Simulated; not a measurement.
# MoSeS (model structure): what the settings do to the optical spectrum

Settings are changed, step by step, from a base run on MoSeS (model structure). The cell was made here by substitution or stacking, whether or not such a phase is known.

Method: DFT, PBE, plane-wave PAW, default files, scalar-relativistic, independent-particle optical response without local fields.

### 1. The structure

The cell holds 3 atoms: 1 Mo, 1 Se and 1 S. Cell: a = 3.277 Å, b = 3.277 Å, c = 30.191 Å, α = 90.0°, β = 90.0°, γ = 60.0°. The S of the upper face replaced by Se in a single layer of MoS2. Vacuum lies along c. The height across the vacuum is the one that the program set for its solve, not the one typed.

### 2. Relaxation

Spectra hang on bond lengths, so the cell is first brought to its minimum.

This step: DFT, PBE, plane-wave PAW, default files, scalar-relativistic, relaxation.

input.yaml reads:

```yaml
crystal:
  lattice:
    - [3.2771978, 0.0, 0.0]
    - [1.6385989, 2.83813655, 0.0]
    - [0.0, 0.0, 19.08115]
  atoms:
    - { symbol: Mo, position: [0.66666667, 0.66666667, 0.50016713] }
    - { symbol: Se, position: [0.0, 0.0, 0.58373247] }
    - { symbol: S, position: [0.0, 0.0, 0.41626753] }
  periodic: [true, true, false]
kpoints:
  mp_grid: { grid: [9, 9, 1] }
scf:
  occupations: { method: fermi_dirac, width: 0.05 }
hamiltonian:
  xc: pbe
  pseudopotentials: { kind: paw }
output:
  forces: true
  stress: true
relax:
  f_tol: 0.02
  max_steps: 50
  cell: {}
```

On the command line:

```bash
dft run input.yaml --threads 4 --pin off --max-ram 8192MiB --backend cpu --events-out ev --progress --plain --runs-dir out
```

Numbers of over 12 decimals in the logs are rounded to 6 here.

Log:

```text
[...]
cell:  # Å, volume = 276.3742 Å³
    - [3.251215, 0, 0]
    - [1.625608, 2.815635, 0]
    - [0, 0, 30.190847279762]
  atoms:
    - { symbol: Mo, position: [0.666667, 0.666667, 0.314102] }
    - { symbol: Se, position: [5.496127914751264e-19, -1.6447748635510555e-17, 0.370541] }
    - { symbol: S, position: [1.363530227165395e-19, -1.6447748635510555e-17, 0.263488] }
[key lines of the parts left out:]
SCF converged after 6 iterations
Free energy (F): -11329.494287 eV
Fermi energy:    -4.852134 eV
P = ½ c Tr σ = 0.0011 N/m
```

The job ended after 13 s (4 threads of Arm Neoverse V2, shared host; peak memory 0.56 GiB).

With the open boundary the program solves in a cell lengthened to 30.2 Å along the normal; volumes below are of that cell.

The steps of the relaxation:

| step | energy less that of the first step (eV) | largest force component (eV/Å) | volume (Å³) |
| --- | --- | --- | --- |
| 1 | 0.0000 | 2.5276 | 280.81 |
| 2 | -0.0873 | 1.1073 | 274.59 |
| 3 | -0.1201 | 0.1293 | 277.52 |
| 4 | -0.1207 | 0.0573 | 276.06 |
| 5 | -0.1208 | 0.0235 | 276.30 |
| 6 | -0.1208 | 0.0001 | 276.37 |
| 7* | -0.1207 | 0.0001 | 276.37 |

Relaxation steps marked * repeat the geometry before them on a plane-wave basis chosen anew for their cell, so energy and pressure can jump there.

The run keeps the 6 symmetry operations that it works with, so distortions that break them were not tested.

```
cell as run  before  after  change
      a (Å)   3.277  3.251  -0.8 %
      b (Å)   3.277  3.251  -0.8 %
```

The atoms that moved most (Å, along periodic axes as changes of fractional coordinates times the final cell, across vacuum about the mean position):

```
atom     dx     dy      dz  length
 Mo1  0.000  0.000  -0.061   0.061
 Se2  0.000  0.000   0.049   0.049
  S3  0.000  0.000   0.012   0.012
```

Final coordinates:

```cif
data_structure
_symmetry_space_group_name_H-M 'P 1'
_symmetry_Int_Tables_number 1
_cell_length_a 3.2512
_cell_length_b 3.2512
_cell_length_c 30.1908
_cell_angle_alpha 90.000
_cell_angle_beta 90.000
_cell_angle_gamma 60.000
_cell_volume 276.37
loop_
_atom_site_label
_atom_site_type_symbol
_atom_site_fract_x
_atom_site_fract_y
_atom_site_fract_z
_atom_site_occupancy
Mo1 Mo 0.66667 0.66667 0.31410 1
Se2 Se 0.00000 0.00000 0.37054 1
S3 S 0.00000 0.00000 0.26349 1
```

The relaxation ends with a largest force component of 1.0e-4 eV/Å.

### 3. Spectrum

The spectrum is a sum over vertical transitions between filled and empty bands at the fixed density, so many empty bands are needed.

This step: DFT, PBE, plane-wave PAW, default files, scalar-relativistic, independent-particle optical response without local fields.

input.yaml reads:

```yaml
crystal:
  lattice:
    - [3.2512154786, 0.0, 0.0]
    - [1.6256077393, 2.8156351977, 0.0]
    - [0.0, 0.0, 30.1908472798]
  atoms:
    - { symbol: Mo, position: [0.6666666667, 0.6666666667, 0.3141024218] }
    - { symbol: Se, position: [0.0, 0.0, 0.3705413678] }
    - { symbol: S, position: [0.0, 0.0, 0.2634883965] }
  periodic: [true, true, false]
kpoints:
  mp_grid: { grid: [9, 9, 1] }
scf:
  occupations: { method: fixed }
hamiltonian:
  xc: pbe
  pseudopotentials: { kind: paw }
output:
  optics:
    e_range: [0, 20]
    de: 0.05
    sigma: 0.15
    nscf_kmesh: { grid: [18, 18, 1] }
    bands: { spectra_wanted_up_to: 20 }
```

Log:

```text
[...]
Crystal: 3 atoms, lattice volume = 276.374 Å³
Basis set: ecut = 420 eV, 5489 PW (Γ)
Bands: 22, of which v1, the nominal top of the filled ones, is band 18 counted from 1 (17 counted from 0)
[...]
k-points: 12 of 81 (time reversal used)
[...]
SCF 1 converged in 12 iterations: F = -11329.494258 eV  dr2 = 4.29e-12
[...]
SCF converged after 12 iterations
Free energy (F): -11329.494258 eV
[...]
Fermi energy:    -5.644374 eV
[...]
(head of the table of spectra)
# eps_inf(xx yy zz) = 4.320013 4.320013 2.651882
# eps_inf_bands = all
# eps_inf_summed_bands(xx yy zz) = 4.311525 4.311525 2.643908
# eps_inf_completed(xx yy zz) = 4.320013 4.320013 2.651882
# k_sum = mesh_cells
# eps2_relative_error = 0.0004
# eps_inf_relative_error = 0.0039
# f_sum_n_eff(xx yy zz) = 22.108324 22.108324 22.202779 of n_electrons = 36.000000
# f_sum_n_eff_momentum_only(xx yy zz) = 21.494445 21.494445 21.524834
# n_bands = 99
# n_bands_set_by = photon_energy
# valid_up_to_ev = 27.513872
# evaluated_top_ev = 92.700000
# all_electron_strengths = true
# band_completion = completed
# lanczos_steps = 5
# wanted_up_to_ev = 20.000000
# change_inside_cells = 0.0004 (estimated)
```

The job ended after 86 s (4 threads; peak memory 1.5 GiB; 5.6 min of CPU time).

This step gave:

```
static polarisability along x                         : 7.976 Å
onset (0.5 % absorbance, or the direct gap if higher) : 1.567 eV
strongest absorbance peak                             : 2.922 eV
peak absorbance                                       : 23.52 %
least direct gap on the mesh                          : 1.567 eV
bands summed                                          : 99
spectra valid up to                                   : 27.51 eV
program's estimate of the k-sum error in Im epsilon   : 0.04 %
electrons in the f-sum                                : 22.11
```

The absorbance of the free sheet, E ∥ x or y has structure finer than the step of the table below, so its rows give means over 1 eV, whole bins alone (the curve runs from 0 to 20 eV). Peaks (eV: height): 2.9: 23.4, 3.5: 18.1, 4.8: 16.8, 5.8: 15.2, 10.1: 16.5.

Table of absorbance of the free sheet, E ∥ x or y by photon energy; means over each step:

```
photon energy (eV)  absorbance of the free sheet, E ∥ x or y (%)
                 1                                        0.0790
                 2                                          7.50
                 3                                          18.0
                 4                                          16.4
                 5                                          14.2
                 6                                          13.6
                 7                                          8.14
                 8                                          5.41
                 9                                          8.73
                10                                          14.5
                11                                          14.2
                12                                          10.9
                13                                          10.1
                14                                          8.16
                15                                          7.06
                16                                          5.45
                17                                          4.21
                18                                          2.97
                19                                          2.35
```

### 4. Biaxial strain, x -4.0 %, y -4.0 %

Deforming the cell changes overlaps and with them gaps and oscillator strengths.

input.yaml, as its differences from that of step 3:

```diff
@@ -2,4 +2,4 @@
   lattice:
-    - [3.2512154786, 0.0, 0.0]
-    - [1.6256077393, 2.8156351977, 0.0]
+    - [3.1211668595, 0.0, 0.0]
+    - [1.5605834298, 2.7030097898, 0.0]
     - [0.0, 0.0, 30.1908472798]
@@ -11,3 +11,3 @@
 kpoints:
-  mp_grid: { grid: [9, 9, 1] }
+  mp_grid: { grid: [10, 10, 1] }
 scf:
```

Log:

```text
[...]
Crystal: 3 atoms, lattice volume = 254.706 Å³
Basis set: ecut = 420 eV, 4949 PW (Γ)
Bands: 22, of which v1, the nominal top of the filled ones, is band 18 counted from 1 (17 counted from 0)
[...]
k-points: 14 of 100 (time reversal used)
[...]
SCF 1 converged in 13 iterations: F = -11329.306007 eV  dr2 = 5.34e-12
[...]
SCF converged after 13 iterations
Free energy (F): -11329.306007 eV
[...]
Fermi energy:    -5.656673 eV
[...]
(head of the table of spectra)
# eps_inf(xx yy zz) = 4.151289 4.151289 2.715993
# eps_inf_bands = all
# eps_inf_summed_bands(xx yy zz) = 4.142532 4.142532 2.707815
# eps_inf_completed(xx yy zz) = 4.151289 4.151289 2.715993
# k_sum = mesh_cells
# eps2_relative_error = 0.0005
# eps_inf_relative_error = 0.0039
# f_sum_n_eff(xx yy zz) = 22.184186 22.184186 22.311586 of n_electrons = 36.000000
# f_sum_n_eff_momentum_only(xx yy zz) = 21.537075 21.537075 21.590722
# n_bands = 94
# n_bands_set_by = photon_energy
# valid_up_to_ev = 28.571810
# evaluated_top_ev = 93.200000
# all_electron_strengths = true
# band_completion = completed
# lanczos_steps = 5
# wanted_up_to_ev = 20.000000
# change_inside_cells = 0.0004 (estimated)
```

Wall time 75 s (4 threads); peak memory 1.5 GiB; 4.9 min of CPU time.

This step gave:

| Quantity | Value |
| --- | --- |
| static polarisability along x | 7.571 Å |
| onset (0.5 % absorbance, or the direct gap if higher) | 1.975 eV |
| strongest absorbance peak | 3.336 eV |
| peak absorbance | 24.29 % |
| least direct gap on the mesh | 1.975 eV |
| bands summed | 94 |
| spectra valid up to | 28.57 eV |
| program's estimate of the k-sum error in Im epsilon | 0.05 % |
| electrons in the f-sum | 22.18 |

The atoms keep their fractional positions in the strained cell; they aren't relaxed.

The absorbance of the free sheet has structure finer than the step of the table below, so its rows give means over 0.5 eV, whole bins alone (the curve runs from 0 to 20 eV). Peaks (eV: height): base run 2.90: 23.4, 3.55: 18.1, 4.85: 16.8, 5.85: 15.2, 10.10: 16.5; biaxial strain, x -4.0 %, y -4.0 % 2.60: 19.1, 3.35: 24.3, 4.25: 21.1, 5.10: 18.5, 6.60: 16.3, 8.40: 9.57, 10.70: 19.1.

The runs together. Table of absorbance of the free sheet by photon energy; means over each step:

```csv
photon energy (eV),base run (%),"biaxial strain, x -4.0 %, y -4.0 % (%)"
1.0,4.0e-4,0
1.5,1.73,0.00696
2.0,5.83,3.23
2.5,16.2,15.2
3.0,19.4,15.6
3.5,16.6,20.9
4.0,17.0,19.3
4.5,14.1,17.2
5.0,14.9,16.4
5.5,13.9,14.5
6.0,14.6,14.3
6.5,10.2,15.1
7.0,7.59,11.6
7.5,6.16,7.38
8.0,4.87,7.52
8.5,7.57,8.27
9.0,8.58,7.64
9.5,10.7,9.86
10.0,15.5,14.0
10.5,15.4,18.0
11.0,14.2,17.4
11.5,12.4,14.0
12.0,10.6,11.9
12.5,10.6,10.2
13.0,10.4,9.58
13.5,8.34,9.86
14.0,8.46,8.71
14.5,7.59,8.52
15.0,7.49,7.62
15.5,6.05,6.98
16.0,5.44,6.49
16.5,4.76,5.25
17.0,4.19,4.92
17.5,3.76,4.16
18.0,2.85,3.79
18.5,2.46,3.35
19.0,2.40,2.92
19.5,2.17,2.35
```

The static polarisability goes from 7.98 to 7.57 Å, the least direct gap goes from 1.57 to 1.97 eV, the onset goes from 1.57 to 1.97 eV and the strongest peak goes from 2.92 to 3.34 eV, at about the same cost.

### 5. Spin-orbit coupling

Does spin-orbit coupling matter here? It needs spinor wave functions, so it costs several times more.

This step: DFT, PBE, plane-wave PAW, default files, with spin-orbit coupling, independent-particle optical response without local fields.

input.yaml, the sections that differ from step 4:

```yaml
crystal:
  lattice:
    - [3.2512154786, 0.0, 0.0]
    - [1.6256077393, 2.8156351977, 0.0]
    - [0.0, 0.0, 30.1908472798]
  atoms:
    - { symbol: Mo, position: [0.6666666667, 0.6666666667, 0.3141024218] }
    - { symbol: Se, position: [0.0, 0.0, 0.3705413678] }
    - { symbol: S, position: [0.0, 0.0, 0.2634883965] }
  periodic: [true, true, false]
kpoints:
  mp_grid: { grid: [9, 9, 1] }
hamiltonian:
  xc: pbe
  pseudopotentials: { kind: paw_fr }
magnetization:
  noncollinear: true
  spin_orbit: true
# scf, output: as in step 4
```

Log:

```text
[...]
Crystal: 3 atoms, lattice volume = 276.374 Å³
Basis set: ecut = 420 eV, 5489 PW (Γ)
Bands: 44, of which v1, the nominal top of the filled ones, is band 36 counted from 1 (35 counted from 0)
[...]
k-points: 12 of 81 (time reversal used)
[...]
SCF 1 converged in 15 iterations: F = -11330.832426 eV  dr2 = 8.62e-12
[...]
SCF converged after 15 iterations
Magnetization: |M| = 0.0000 μB,  M = (+0.0000, +0.0000, +0.0000) μB
[...]
Free energy (F): -11330.832426 eV
[...]
Fermi energy:    -5.567003 eV
[...]
(head of the table of spectra)
# eps_inf(xx yy zz) = 4.327729 4.327729 2.651966
# eps_inf_bands = all
# eps_inf_summed_bands(xx yy zz) = 4.319240 4.319240 2.643989
# eps_inf_completed(xx yy zz) = 4.327729 4.327729 2.651966
# k_sum = mesh_cells
# eps2_relative_error = 0.0096
# eps_inf_relative_error = 0.0039
# f_sum_n_eff(xx yy zz) = 22.106126 22.106126 22.201171 of n_electrons = 36.000000
# f_sum_n_eff_momentum_only(xx yy zz) = 21.496550 21.496550 21.526298
# n_bands = 198
# n_bands_set_by = photon_energy
# valid_up_to_ev = 27.505358
# evaluated_top_ev = 92.800000
# all_electron_strengths = true
# band_completion = completed
# lanczos_steps = 5
# wanted_up_to_ev = 20.000000
# change_inside_cells = 0.0004 (estimated)
```

Wall time 10 min (4 threads); peak memory 3.6 GiB.

This step gave:

| Item | Value |
| --- | --- |
| static polarisability along x | 7.995 Å |
| onset (0.5 % absorbance, or the direct gap if higher) | 1.472 eV |
| strongest absorbance peak | 2.912 eV |
| peak absorbance | 22.79 % |
| least direct gap on the mesh | 1.472 eV |
| bands summed | 198 |
| spectra valid up to | 27.51 eV |
| program's estimate of the k-sum error in Im epsilon | 0.96 % |
| electrons in the f-sum | 22.11 |

The absorbance of the free sheet has structure finer than the step of the table below, so its rows give means over 0.5 eV, whole bins alone (the curve runs from 0 to 20 eV). Peaks (eV: height): base run 2.90: 23.4, 3.55: 18.1, 4.85: 16.8, 5.85: 15.2, 10.10: 16.5; spin-orbit coupling 2.90: 22.8, 4.85: 16.7, 6.00: 15.2, 10.15: 16.5.

The runs together. Absorbance of the free sheet against photon energy; means over each step:

```csv
photon energy (eV),base run (%),spin-orbit coupling (%)
0.5,0,0
1.0,4.0e-4,0.00378
1.5,1.73,1.82
2.0,5.83,5.88
2.5,16.2,16.4
3.0,19.4,19.3
3.5,16.6,16.4
4.0,17.0,16.5
4.5,14.1,14.4
5.0,14.9,14.8
5.5,13.9,13.8
6.0,14.6,14.6
6.5,10.2,10.2
7.0,7.59,7.68
7.5,6.16,6.16
8.0,4.87,5.01
8.5,7.57,7.54
9.0,8.58,8.56
9.5,10.7,10.7
10.0,15.5,15.4
10.5,15.4,15.3
11.0,14.2,14.2
11.5,12.4,12.5
12.0,10.6,10.6
12.5,10.6,10.6
13.0,10.4,10.4
13.5,8.34,8.37
14.0,8.46,8.43
14.5,7.59,7.65
15.0,7.49,7.49
15.5,6.05,6.07
16.0,5.44,5.44
16.5,4.76,4.76
17.0,4.19,4.20
17.5,3.76,3.76
18.0,2.85,2.86
18.5,2.46,2.47
19.0,2.40,2.40
19.5,2.17,2.17
```

The static polarisability goes from 7.98 to 7.99 Å, the least direct gap goes from 1.57 to 1.47 eV, the onset goes from 1.57 to 1.47 eV and the strongest peak goes from 2.92 to 2.91 eV, at 7.2 times the base run's time.

### 6. A changed input

In this try the input is made faulty on purpose, to show what that does.

This step: DFT, PBE, plane-wave PAW, default files, scalar-relativistic, independent-particle optical response without local fields.

input.yaml, the sections that differ from step 5:

```yaml
scf:
  occupations: { method: fixed }
  max_iter: 60
hamiltonian:
  xc: pbe
  pseudopotentials: { kind: paw }
output:
  optics:
    e_range: [0, 20]
    de: 0.05
    sigma: 0.15
    nscf_kmesh: { grid: [1, 1, 1] }
    bands: { spectra_wanted_up_to: 20 }
    kdotp_interpolation: "off"
# crystal, kpoints: as in step 5
# magnetization: removed
```

Log:

```text
[...]
Crystal: 3 atoms, lattice volume = 276.374 Å³
Basis set: ecut = 420 eV, 5489 PW (Γ)
Bands: 22, of which v1, the nominal top of the filled ones, is band 18 counted from 1 (17 counted from 0)
Symmetry: 6 space group operations
[...]
k-points: 12 of 81 (time reversal used)
[...]
SCF iter   1: F=—  HF=-11329.496259 eV  |F-HF|=—  |Δ(HF+E_count)|=         —  Δρ=2.91e-3  dr2=1.42e-1  ethr=1.77e-3  ⟨swp⟩=7.2  Hψ=1410  notcnv=0  defer=23
[...]
SCF iter  12: F=-11329.494258 eV  HF=-11329.494258 eV  |F-HF|=5.09e-11  |Δ(HF+E_count)|=  1.64e-11  Δρ=3.39e-8  dr2=4.29e-12  ethr=1.00e-12  ⟨swp⟩=9.9  Hψ=1677  notcnv=0
SCF 1 converged in 12 iterations: F = -11329.494258 eV  dr2 = 4.29e-12
[...]
NSCF: frozen V_eff on 1 k-points
SCF converged after 12 iterations
Free energy (F): -11329.494258 eV
[...]
Internal energy: -11329.494258 eV  (E = F + TS)
E sigma→0 (E₀):  -11329.494258 eV
Fermi energy:    -5.644374 eV
[...]
--- Band table (eV; the first three rows and the last of 12) ---
  k-point 0: bands = [... 14 lower, -7.5324, -6.8422, -6.8422, -5.6444, -2.8439, -2.8439, -2.5213, -2.5213]
  k-point 1: bands = [... 14 lower, -7.9099, -7.0591, -6.7230, -5.7230, -3.1799, -3.0252, -2.7997, -2.5235]
  k-point 2: bands = [... 14 lower, -7.9410, -7.1738, -6.9414, -6.1455, -3.6994, -3.2217, -2.9530, -2.0389]
  k-point 11: bands = [... 14 lower, -9.0929, -8.5169, -7.7341, -5.6561, -4.0896, -2.8072, -2.3469, -1.0584]
```

Elapsed: 4.6 s, on 4 threads; peak memory 0.53 GiB.

The run finished. A setting was moved off its sound value on purpose, so it serves as a test and not as the result.

The fault put into the input: one k-point with the interpolation off (output.optics.kdotp_interpolation = "off" and output.optics.nscf_kmesh.grid = [1, 1, 1]).

The cure is to go back to the base run's input.

The static polarisability goes from 7.98 to 7.77 Å and the least direct gap goes from 1.57 to 2.80 eV, in 5.4 % of the base run's time.

The absorbance of the free sheet has structure finer than the step of the table below, so its rows give means over 0.5 eV, whole bins alone (the curve runs from 0 to 20 eV). Peaks (eV: height): sound run 2.90: 23.4, 3.55: 18.1, 4.85: 16.8, 5.85: 15.2, 10.10: 16.5; this run 3.15: 32.7, 4.00: 49.9, 7.25: 14.3, 8.65: 48.3, 10.00: 40.2, 13.30: 32.8, 14.10: 44.9.

The runs together. Table of absorbance of the free sheet by photon energy; means over each step:

| photon energy (eV) | sound run (%) | this run (%) |
| --- | --- | --- |
| 1.0 | 4.0e-4 | 0 |
| 1.5 | 1.73 | 0 |
| 2.0 | 5.83 | 0 |
| 2.5 | 16.2 | 2.28 |
| 3.0 | 19.4 | 21.5 |
| 3.5 | 16.6 | 3.98 |
| 4.0 | 17.0 | 36.1 |
| 4.5 | 14.1 | 10.9 |
| 5.0 | 14.9 | 6.69 |
| 5.5 | 13.9 | 5.90 |
| 6.0 | 14.6 | 0.230 |
| 6.5 | 10.2 | 0.962 |
| 7.0 | 7.59 | 6.62 |
| 7.5 | 6.16 | 8.68 |
| 8.0 | 4.87 | 15.3 |
| 8.5 | 7.57 | 31.0 |
| 9.0 | 8.58 | 15.2 |
| 9.5 | 10.7 | 2.56 |
| 10.0 | 15.5 | 26.4 |
| 10.5 | 15.4 | 4.80 |
| 11.0 | 14.2 | 5.43 |
| 11.5 | 12.4 | 1.48 |
| 12.0 | 10.6 | 2.15 |
| 12.5 | 10.6 | 1.27 |
| 13.0 | 10.4 | 7.24 |
| 13.5 | 8.34 | 13.7 |
| 14.0 | 8.46 | 26.3 |
| 14.5 | 7.59 | 5.52 |
| 15.0 | 7.49 | 4.29 |
| 15.5 | 6.05 | 4.00 |
| 16.0 | 5.44 | 6.08 |
| 16.5 | 4.76 | 2.23 |
| 17.0 | 4.19 | 3.54 |
| 17.5 | 3.76 | 5.20 |
| 18.0 | 2.85 | 3.79 |
| 18.5 | 2.46 | 2.09 |
| 19.0 | 2.40 | 5.03 |
| 19.5 | 2.17 | 0.557 |

(Part 1 of 2 ends here.)

[Logs are printed without paths, hosts, clocks, repeated set-up lines and the standing remarks that a program may print on its own settings, such as how far it seeks lower states.]

[Hosts, paths, dates, database ids (printed as entryN), source tags and the programs' standing remarks are cut or masked in the printed files.]
